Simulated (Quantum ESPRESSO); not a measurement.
# IrO2: valence-band photoemission, part 17 of 22

Wanted: projected DOS of IrO2, weighted into photoemission and X-ray emission spectra, at several levels of theory.

From the literature, measured:
- Band energy, d-band center of the valence band photoemission spectrum relative to the Fermi level: -2.78 eV (valence band photoemission, background-corrected; rutile Ir oxide reference; Centroid computed from the measured valence band spectrum; occupied states only, includes O 2p contribution, depends on background and integration range). “Sub-10-nm-sized Au@AuxIr1−x metal-core/alloy-shell nanoparticles as highly durable catalysts for acidic water splitting”, 2024, pmc:10914371.
- Spin–orbit splitting, Ir 4f core level splitting (4f5/2 - 4f7/2), approximate: 3 eV (XPS, monochromatic Al K-alpha; sintered polycrystalline pellet, fractured in vacuum; core-level 4f splitting from peak positions, not a valence band splitting). “Anomalies in the electronic structure of a 5d transition metal oxide, IrO2”, 2021, arxiv:2109.12330.

Quantum ESPRESSO 7.5; DFT, PBE, plane waves, ultrasoft GBRV pseudopotentials, scalar-relativistic (the session's first sound run).

So far. Step 15 (With LDA: bands): Of the bands kept, 4 cross the Fermi level on this path, both spins counted. Step 16 (Another Hubbard U: self-consistent run): The run ends at a pressure of 5.99 GPa, with forces up to 0.077 eV/Å.

## 18. Projected DOS and spectra

Level of this step: DFT, PBE+U, plane waves, ultrasoft GBRV pseudopotentials, scalar-relativistic (Quantum ESPRESSO).

projwfc.x splits the states by atom and shell, which the spectra need, since each shell has its own cross section.

Input file projwfc.in:

```
&projwfc
  prefix = 'pes'
  outdir = './tmp'
  filpdos = 'pes'
  ngauss = 0
  degauss = 0.00735
  DeltaE = 0.05
  Emin = -16.11
  Emax = 25.89
/
```

Started as:

```console
> OMP_NUM_THREADS=1 mpirun -n 4 projwfc.x -nk 4 -in projwfc.in > projwfc.out
```

The log of the run:

```text
[banner, memory and clock lines left out]
Program PROJWFC v.7.5 starts

          URL

     ./tmp/pes.save/

     IMPORTANT: XC functional enforced from input :
     Exchange-correlation= PBE
                           (   1   4   3   4   0   0   0)
     Any further DFT definition will be discarded
     Please, verify this is what you really want

     G-vector sticks info

     Check: negative core charge=   -0.000002

     negative rho (up, down):  3.109E-01 3.109E-01

     Gaussian broadening (read from input): ngauss,degauss=   0    0.007350

     Calling projwave ....

  Problem Sizes
  natomwfc =           40
  nbnd     =           44
  nkstot   =          294
  npwx     =         1868
  nkb      =           94

     Atomic states used for projection
     (read from pseudopotential files):

     state #   1: atom   1 (Ir ), wfc  1 (l=1 m= 1)
     state #   2: atom   1 (Ir ), wfc  1 (l=1 m= 2)
     state #   3: atom   1 (Ir ), wfc  1 (l=1 m= 3)
     state #   4: atom   1 (Ir ), wfc  2 (l=2 m= 1)
     state #   5: atom   1 (Ir ), wfc  2 (l=2 m= 2)
     state #   6: atom   1 (Ir ), wfc  2 (l=2 m= 3)
     state #   7: atom   1 (Ir ), wfc  2 (l=2 m= 4)
     state #   8: atom   1 (Ir ), wfc  2 (l=2 m= 5)
     state #   9: atom   1 (Ir ), wfc  3 (l=0 m= 1)
     state #  10: atom   1 (Ir ), wfc  4 (l=1 m= 1)
     state #  11: atom   1 (Ir ), wfc  4 (l=1 m= 2)
     state #  12: atom   1 (Ir ), wfc  4 (l=1 m= 3)
     state #  13: atom   2 (Ir1), wfc  1 (l=1 m= 1)
     state #  14: atom   2 (Ir1), wfc  1 (l=1 m= 2)
     state #  15: atom   2 (Ir1), wfc  1 (l=1 m= 3)
     state #  16: atom   2 (Ir1), wfc  2 (l=2 m= 1)
     state #  17: atom   2 (Ir1), wfc  2 (l=2 m= 2)
     state #  18: atom   2 (Ir1), wfc  2 (l=2 m= 3)
     state #  19: atom   2 (Ir1), wfc  2 (l=2 m= 4)
     state #  20: atom   2 (Ir1), wfc  2 (l=2 m= 5)
     state #  21: atom   2 (Ir1), wfc  3 (l=0 m= 1)
     state #  22: atom   2 (Ir1), wfc  4 (l=1 m= 1)
     state #  23: atom   2 (Ir1), wfc  4 (l=1 m= 2)
     state #  24: atom   2 (Ir1), wfc  4 (l=1 m= 3)
     state #  25: atom   3 (O  ), wfc  1 (l=0 m= 1)
     state #  26: atom   3 (O  ), wfc  2 (l=1 m= 1)
     state #  27: atom   3 (O  ), wfc  2 (l=1 m= 2)
     state #  28: atom   3 (O  ), wfc  2 (l=1 m= 3)
     state #  29: atom   4 (O  ), wfc  1 (l=0 m= 1)
     state #  30: atom   4 (O  ), wfc  2 (l=1 m= 1)
     state #  31: atom   4 (O  ), wfc  2 (l=1 m= 2)
     state #  32: atom   4 (O  ), wfc  2 (l=1 m= 3)
     state #  33: atom   5 (O  ), wfc  1 (l=0 m= 1)
     state #  34: atom   5 (O  ), wfc  2 (l=1 m= 1)
     state #  35: atom   5 (O  ), wfc  2 (l=1 m= 2)
     state #  36: atom   5 (O  ), wfc  2 (l=1 m= 3)
     state #  37: atom   6 (O  ), wfc  1 (l=0 m= 1)
     state #  38: atom   6 (O  ), wfc  2 (l=1 m= 1)
     state #  39: atom   6 (O  ), wfc  2 (l=1 m= 2)
     state #  40: atom   6 (O  ), wfc  2 (l=1 m= 3)

 k =   0.0000000000  0.0000000000  0.0000000000
==== e(   1) =   -36.29165 eV ====
     psi = 0.487*[#   2]+0.487*[#   3]+0.004*[#  14]+0.004*[#  15]+0.002*[#  27]
          +0.002*[#  28]+0.002*[#  35]+0.002*[#  36]+0.002*[#  23]+0.002*[#  24]
          +0.002*[#  25]+0.002*[#  33]
    |psi|^2 = 1.000
==== e(   2) =   -36.29117 eV ====
     psi = 0.487*[#  14]+0.487*[#  15]+0.004*[#   2]+0.004*[#   3]+0.002*[#  31]
          +0.002*[#  32]+0.002*[#  39]+0.002*[#  40]+0.002*[#  11]+0.002*[#  12]
          +0.002*[#  29]+0.002*[#  37]
    |psi|^2 = 1.000
==== e(   3) =   -36.16547 eV ====
     psi = 0.488*[#  13]+0.483*[#   1]+0.008*[#  10]+0.008*[#  22]+0.003*[#  26]
          +0.003*[#  30]+0.003*[#  34]+0.003*[#  38]
    |psi|^2 = 1.000
==== e(   4) =   -36.14903 eV ====
     psi = 0.490*[#   1]+0.486*[#  13]+0.010*[#  10]+0.009*[#  22]+0.001*[#  26]
          +0.001*[#  30]+0.001*[#  34]+0.001*[#  38]
    |psi|^2 = 1.000
==== e(   5) =   -36.03943 eV ====
     psi = 0.490*[#   2]+0.490*[#   3]+0.004*[#  14]+0.004*[#  15]+0.003*[#  23]
          +0.003*[#  24]+0.002*[#  29]+0.002*[#  37]
    |psi|^2 = 1.000
==== e(   6) =   -36.03892 eV ====
     psi = 0.490*[#  14]+0.490*[#  15]+0.003*[#   2]+0.003*[#   3]+0.003*[#  11]
          +0.003*[#  12]+0.002*[#  25]+0.002*[#  33]
    |psi|^2 = 1.000
==== e(   7) =    -7.14363 eV ====
     psi = 0.174*[#   9]+0.174*[#  21]+0.160*[#  25]+0.160*[#  29]+0.160*[#  33]
          +0.160*[#  37]+0.003*[#   4]+0.003*[#  16]
    |psi|^2 = 0.997
==== e(   8) =    -5.93359 eV ====
     psi = 0.190*[#  25]+0.190*[#  29]+0.190*[#  33]+0.190*[#  37]+0.055*[#   4]
          +0.055*[#  16]+0.052*[#   8]+0.052*[#  20]+0.010*[#   9]+0.010*[#  21]

    |psi|^2 = 1.000
==== e(   9) =    -4.85690 eV ====
     psi = 0.420*[#  25]+0.420*[#  33]+0.044*[#  23]+0.044*[#  24]+0.031*[#  11]
          +0.031*[#  12]+0.002*[#  14]+0.002*[#  15]+0.002*[#   2]+0.002*[#   3]

    |psi|^2 = 0.998
==== e(  10) =    -4.85667 eV ====
     psi = 0.420*[#  29]+0.420*[#  37]+0.044*[#  11]+0.044*[#  12]+0.031*[#  23]
          +0.031*[#  24]+0.002*[#   2]+0.002*[#   3]+0.002*[#  14]+0.002*[#  15]

    |psi|^2 = 0.998
==== e(  11) =     4.14464 eV ====
     psi = 0.088*[#   8]+0.088*[#  20]+0.079*[#  27]+0.079*[#  28]+0.079*[#  31]
          +0.079*[#  32]+0.079*[#  35]+0.079*[#  36]+0.079*[#  39]+0.079*[#  40]
          +0.048*[#   9]+0.048*[#  21]+0.045*[#   4]+0.045*[#  16]+0.001*[#  25]
          +0.001*[#  29]+0.001*[#  33]+0.001*[#  37]
    |psi|^2 = 0.998
==== e(  12) =     4.43430 eV ====
     psi = 0.198*[#   4]+0.198*[#  16]+0.062*[#  27]+0.062*[#  28]+0.062*[#  31]
          +0.062*[#  32]+0.062*[#  35]+0.062*[#  36]+0.062*[#  39]+0.062*[#  40]
          +0.052*[#   8]+0.052*[#  20]
    |psi|^2 = 0.998
==== e(  13) =     6.02755 eV ====
     psi = 0.233*[#   7]+0.233*[#  19]+0.066*[#  27]+0.066*[#  28]+0.066*[#  31]
          +0.066*[#  32]+0.066*[#  35]+0.066*[#  36]+0.066*[#  39]+0.066*[#  40]

    |psi|^2 = 0.996
==== e(  14) =     6.09313 eV ====
     psi = 0.259*[#  26]+0.259*[#  34]+0.214*[#  17]+0.214*[#  18]+0.027*[#   5]
          +0.027*[#   6]
    |psi|^2 = 0.999
==== e(  15) =     6.09318 eV ====
     psi = 0.259*[#  30]+0.259*[#  38]+0.214*[#   5]+0.214*[#   6]+0.027*[#  17]
          +0.027*[#  18]
    |psi|^2 = 0.999
==== e(  16) =     8.89148 eV ====
     psi = 0.231*[#  26]+0.231*[#  30]+0.231*[#  34]+0.231*[#  38]+0.034*[#  10]
          +0.034*[#  22]+0.003*[#   1]+0.003*[#  13]
    |psi|^2 = 0.997
[...]
+0.097*[#  28]+0.097*[#  35]+0.097*[#  36]+0.042*[#  23]+0.042*[#  24]
          +0.003*[#  29]+0.003*[#  37]+0.003*[#  14]+0.003*[#  15]+0.001*[#  11]
          +0.001*[#  12]
[...]
+0.097*[#  32]+0.097*[#  39]+0.097*[#  40]+0.042*[#  11]+0.042*[#  12]
[...]
+0.003*[#   1]+0.003*[#  13]+0.002*[#   4]+0.002*[#  16]
[...]
+0.002*[#  11]+0.002*[#  12]
[...]
+0.002*[#  23]+0.002*[#  24]
[...]
+0.001*[#  13]
[...]
+0.023*[#   5]+0.023*[#   6]
[...]
+0.023*[#  17]+0.023*[#  18]
[...]
+0.004*[#  33]+0.004*[#  37]+0.003*[#  10]+0.003*[#  22]
[...]
+0.001*[#  24]
[...]
+0.001*[#  12]
[...]
+0.005*[#  39]+0.005*[#  40]
[...]
+0.002*[#  24]
[...]
+0.002*[#  12]
[...]
+0.004*[#  26]+0.004*[#  30]+0.004*[#  34]+0.004*[#  38]
[...]
+0.001*[#  25]+0.001*[#  29]+0.001*[#  33]+0.001*[#  37]
[...]
psi = 0.014*[#   7]+0.014*[#  19]
[...]
+0.001*[#  37]+0.001*[#  38]+0.001*[#   4]+0.001*[#  16]
[...]
+0.006*[#  13]
[...]
+0.003*[#  15]
[...]
k =   0.0000000000  0.0000000000  0.2377160767
[...]
+0.001*[#  22]
[...]
+0.003*[#   1]+0.003*[#   4]+0.003*[#  13]+0.003*[#  16]
[...]
+0.001*[#  39]+0.001*[#  40]+0.001*[#   1]+0.001*[#  13]
[...]
+0.006*[#  33]+0.006*[#  37]+0.006*[#  10]+0.006*[#  22]
[...]
+0.020*[#  26]+0.020*[#  30]+0.020*[#  34]+0.020*[#  38]
[...]
psi = 0.001*[#   9]+0.001*[#  21]
[...]
psi = 0.012*[#   7]+0.012*[#  19]
[...]
+0.003*[#  34]+0.003*[#  38]+0.001*[#   8]+0.001*[#  20]
[...]
k =   0.0000000000  0.0000000000  0.3565741151
[...]
psi = 0.496*[#   1]+0.490*[#  13]+0.002*[#   9]+0.002*[#  21]
[...]
+0.002*[#   1]+0.002*[#  13]+0.001*[#   9]+0.001*[#  21]
[...]
+0.005*[#  39]+0.005*[#  40]+0.004*[#  10]+0.004*[#  22]
[...]
+0.006*[#  34]+0.006*[#  38]+0.004*[#  10]+0.004*[#  22]
[...]
psi = 0.002*[#  21]+0.002*[#   9]
[...]
psi = 0.001*[#  10]
[...]
psi = 0.009*[#   7]+0.009*[#  19]
[...]
k =   0.0000000000  0.0000000000  0.4754321535
[...]
psi = 0.496*[#   1]+0.488*[#  13]+0.002*[#   9]+0.002*[#  21]
[...]
psi = 0.004*[#  21]+0.003*[#   9]
[...]
psi = 0.001*[#  10]+0.001*[#  22]
[...]
psi = 0.006*[#   7]+0.006*[#  19]
[...]
k =   0.0000000000  0.0000000000  0.5942901919
[...]
psi = 0.002*[#  10]+0.002*[#  22]
[...]
psi = 0.004*[#   7]+0.004*[#  19]
[...]
k =   0.0000000000  0.0000000000 -0.7131482302
[...]
psi = 0.010*[#  10]+0.001*[#  29]+0.001*[#  37]
[...]
psi = 0.010*[#  22]+0.001*[#  25]+0.001*[#  33]
[...]
k =   0.0000000000  0.1250000000  0.0000000000
[...]
+0.006*[#  24]
[...]
+0.002*[#  16]
[...]
psi = 0.001*[#  10]+0.001*[#  22]
[...]
k =   0.0000000000  0.1250000000  0.1188580384
[...]
psi = 0.489*[#  13]+0.484*[#   1]+0.006*[#  10]+0.006*[#  22]+0.003*[#  
[... cut ...]
]
[...]
+0.020*[#  18]
[...]
+0.001*[#   4]
[...]
psi = 0.002*[#  21]
[...]
psi = 0.005*[#  23]+0.005*[#  24]
[...]
+0.001*[#  33]
[...]
+0.003*[#  15]
[...]
+0.002*[#   1]
[...]
psi = 0.002*[#   5]+0.002*[#   6]
[...]
k =  -0.3750000000  0.3750000000 -0.1188580384
[...]
+0.001*[#  29]+0.001*[#  37]
[...]
+0.001*[#  25]+0.001*[#  33]
[...]
+0.003*[#  14]+0.003*[#  15]
[...]
+0.002*[#   2]+0.002*[#   3]+0.002*[#  23]+0.002*[#  24]
[...]
+0.002*[#  23]+0.002*[#  24]
[...]
+0.003*[#  17]+0.003*[#  18]+0.002*[#   8]
[...]
+0.011*[#  12]+0.003*[#  29]+0.003*[#  37]
[...]
+0.001*[#  23]+0.001*[#  24]
[...]
+0.002*[#   7]+0.002*[#  30]+0.002*[#  38]
[...]
+0.002*[#  11]+0.002*[#  12]+0.001*[#  29]+0.001*[#  37]
[...]
+0.004*[#  17]+0.004*[#  18]+0.002*[#  23]+0.002*[#  24]
[...]
+0.002*[#  23]+0.002*[#  24]+0.002*[#  11]+0.002*[#  12]
[...]
+0.002*[#  22]+0.001*[#  11]+0.001*[#  12]
[...]
+0.001*[#  23]+0.001*[#  24]+0.001*[#  30]+0.001*[#  38]
[...]
+0.001*[#  11]+0.001*[#  12]
[...]
+0.002*[#  31]+0.002*[#  32]+0.002*[#  39]+0.002*[#  40]
[...]
+0.004*[#  18]+0.001*[#   4]
[...]
+0.004*[#  40]+0.003*[#   5]+0.003*[#   6]
[...]
+0.003*[#  26]+0.003*[#  34]+0.002*[#   8]
[...]
psi = 0.133*[#   9]+0.028*[#  23]+0.028*[#  24]+0.009*[#  11]+0.009*[#  12]
[...]
+0.001*[#   4]+0.001*[#   8]
[...]
psi = 0.003*[#  22]+0.002*[#  21]+0.001*[#  23]+0.001*[#  24]
    |psi|^2 = 0.011
==== e(  38) =    24.21023 eV ====
     psi = 0.334*[#   9]+0.052*[#  23]+0.052*[#  24]+0.027*[#  11]+0.027*[#  12]
[...]
+0.004*[#  20]+0.003*[#   4]+0.003*[#   8]
    |psi|^2 = 0.686
==== e(  39) =    26.50398 eV ====
     psi = 0.009*[#  23]+0.009*[#  24]+0.003*[#  11]+0.003*[#  12]
    |psi|^2 = 0.029
==== e(  40) =    26.65669 eV ====
     psi = 0.018*[#  11]+0.018*[#  12]+0.012*[#  23]+0.012*[#  24]+0.010*[#  22]
[...]
+0.001*[#  26]+0.001*[#  33]+0.001*[#  34]
    |psi|^2 = 0.092
==== e(  41) =    28.33266 eV ====
     psi = 0.205*[#  11]+0.205*[#  12]+0.153*[#  21]+0.073*[#  23]+0.073*[#  24]
          +0.030*[#  10]+0.030*[#   9]+0.009*[#  27]+0.009*[#  28]+0.009*[#  35]
          +0.009*[#  36]+0.004*[#  31]+0.004*[#  32]+0.004*[#  39]+0.004*[#  40]
          +0.002*[#   2]+0.002*[#   3]+0.002*[#  14]+0.002*[#  15]+0.001*[#  22]
          +0.001*[#   4]+0.001*[#  25]+0.001*[#  26]+0.001*[#  33]+0.001*[#  34]

    |psi|^2 = 0.841
==== e(  42) =    29.32803 eV ====
     psi = 0.242*[#  23]+0.242*[#  24]+0.153*[#  11]+0.153*[#  12]+0.006*[#  31]
          +0.006*[#  32]+0.006*[#  39]+0.006*[#  40]+0.003*[#  14]+0.003*[#  15]
          +0.003*[#   2]+0.003*[#   3]+0.003*[#  27]+0.003*[#  28]+0.003*[#  35]
          +0.003*[#  36]
    |psi|^2 = 0.841
==== e(  43) =    30.96677 eV ====
     psi = 0.605*[#  22]+0.049*[#  10]+0.023*[#  21]+0.011*[#  13]+0.011*[#  26]
          +0.011*[#  34]+0.008*[#   9]+0.003*[#  25]+0.003*[#  33]
    |psi|^2 = 0.728
==== e(  44) =    31.88084 eV ====
     psi = 0.615*[#  10]+0.041*[#  22]+0.015*[#  23]+0.015*[#  24]+0.012*[#   1]
          +0.011*[#  30]+0.011*[#  38]+0.011*[#  11]+0.011*[#  12]+0.007*[#   9]
          +0.002*[#  29]+0.002*[#  37]+0.002*[#  26]+0.002*[#  34]
    |psi|^2 = 0.764

 k =  -0.3750000000  0.3750000000 -0.2377160767
==== e(   1) =   -36.29059 eV ====
     psi = 0.486*[#  14]+0.486*[#  15]+0.004*[#  11]+0.004*[#  12]+0.004*[#   2]
          +0.004*[#   3]+0.002*[#  31]+0.002*[#  32]+0.002*[#  39]+0.002*[#  40]
```

Run time: 3.7 s. Hardware: 4 MPI ranks of Arm Neoverse V2, shared host.

Numbers from this step:

| Quantity | Value |
| --- | --- |
| share of occupied states in no projected shell | 0.0024 of the occupied states in the window |
| DOS at the Fermi level | 2.583 states/eV/cell |

This run's widths, added to any smearing of the DOS itself: Gaussian 0.35 eV, Lorentzian 0.1 eV plus 0.05 an eV of depth. Intensity against binding energy, zero at the Fermi level; values in % of the maximum within 13 eV:

```tsv
binding energy (eV)	21.2 eV	40.8 eV	600 eV	1486.7 eV	8047.8 eV
-1	1.25	1.20	1.10	0.971	0.949
0	21.5	20.6	18.3	16.9	16.6
1	42.4	41.3	38.1	36.4	36.0
2	90.6	90.5	90.3	90.2	90.2
3	27.9	24.9	17.1	12.5	11.7
4	42.2	37.6	25.2	18.0	16.9
5	59.1	53.1	37.7	28.3	27.0
6	42.3	38.2	28.0	20.9	20.1
7	36.7	33.4	25.5	20.0	19.7
8	61.4	56.6	44.2	37.0	36.5
9	21.7	19.9	15.7	12.8	12.7
10	4.98	4.63	3.85	3.05	3.00
11	1.66	1.58	1.54	1.12	1.06
12	-	0.930	1.13	0.745	0.671
13	-	0.668	1.07	0.633	0.538
14	-	0.553	1.20	0.646	0.516
15	-	0.532	1.57	0.781	0.589
16	-	0.619	2.40	1.13	0.812
17	-	0.946	4.57	2.07	1.43
18	-	2.30	12.8	5.68	3.81
19	-	9.51	55.1	24.3	16.2
20	-	8.62	47.9	21.5	15.2
21	-	2.55	14.9	6.62	4.85
22	-	0.900	4.88	2.19	1.58
```

Maxima picked by a test of local sharpness, so broad peaks and shoulders can be missing; peaks within 0.45 eV of a curve's cut are left out. Valence peaks, by row:

```tsv
photon energy (eV)	binding energy (eV)	height (% of the maximum within 13 eV)	main shell	its share (%)
21.2	7.803	68.67	O 2p	51.17
21.2	5.203	60.41	O 2p	63.52
21.2	1.853	100	Ir 5d	83.41
21.2	0.3034	36.58	Ir 5d	64.87
40.8	19.4	11.71	O 2s	51.93
40.8	7.803	63.43	Ir 5d	54.36
40.8	5.203	54.28	O 2p	57.97
40.8	1.853	100	Ir 5d	86.35
40.8	0.3034	35.12	Ir 5d	69.97
600	19.35	65.52	O 2s	90.24
600	7.803	49.73	Ir 5d	75.05
600	5.203	38.51	Ir 5d	63.52
600	1.853	100	Ir 5d	93.46
600	0.3034	31.12	Ir 5d	85.45
1487	19.4	29.26	O 2s	76.99
1487	7.803	41.86	Ir 5d	93.96
1487	5.153	28.66	Ir 5d	90.18
1487	1.853	100	Ir 5d	98.48
1487	0.3034	28.89	Ir 5d	97
8048	19.4	19.82	O 2s	59.71
8048	7.803	41.23	Ir 5d	95.57
8048	5.153	27.36	Ir 5d	94.61
8048	1.853	100	Ir 5d	98.65
8048	0.3034	28.42	Ir 5d	98.77
```

Spectra as before, but with a recipe of its own (widths, and in some runs the light), which changes peak heights and what is resolved: Gaussian 0.35 eV, Lorentzian 0.1 eV plus 0.05 times the binding energy, linear light, analyser at 54.7°, Fermi edge at 300 K; some photon energies differ too.

Side by side:

```tsv
quantity	this run	base run	difference
DOS at the Fermi level (states/eV/cell)	2.5829	2.5946	-0.0117
```

(Part 17 of 22 ends here.)

[Logs are printed without paths, hosts, clocks, repeated set-up lines and the standing remarks that a program may print on its own settings, such as how far it seeks lower states.]

[Hosts, paths, dates, database ids (printed as entryN), source tags and the programs' standing remarks are cut or masked in the printed files.]

[Maps of the electrostatic potential energy from the unnamed code leave out the sawtooth potential of an applied field or a dipole correction, so their vacuum need not be flat; work functions include it.]

[Peak lists hold at most the 14 tallest peaks of each spectrum; further lines can be left out.]
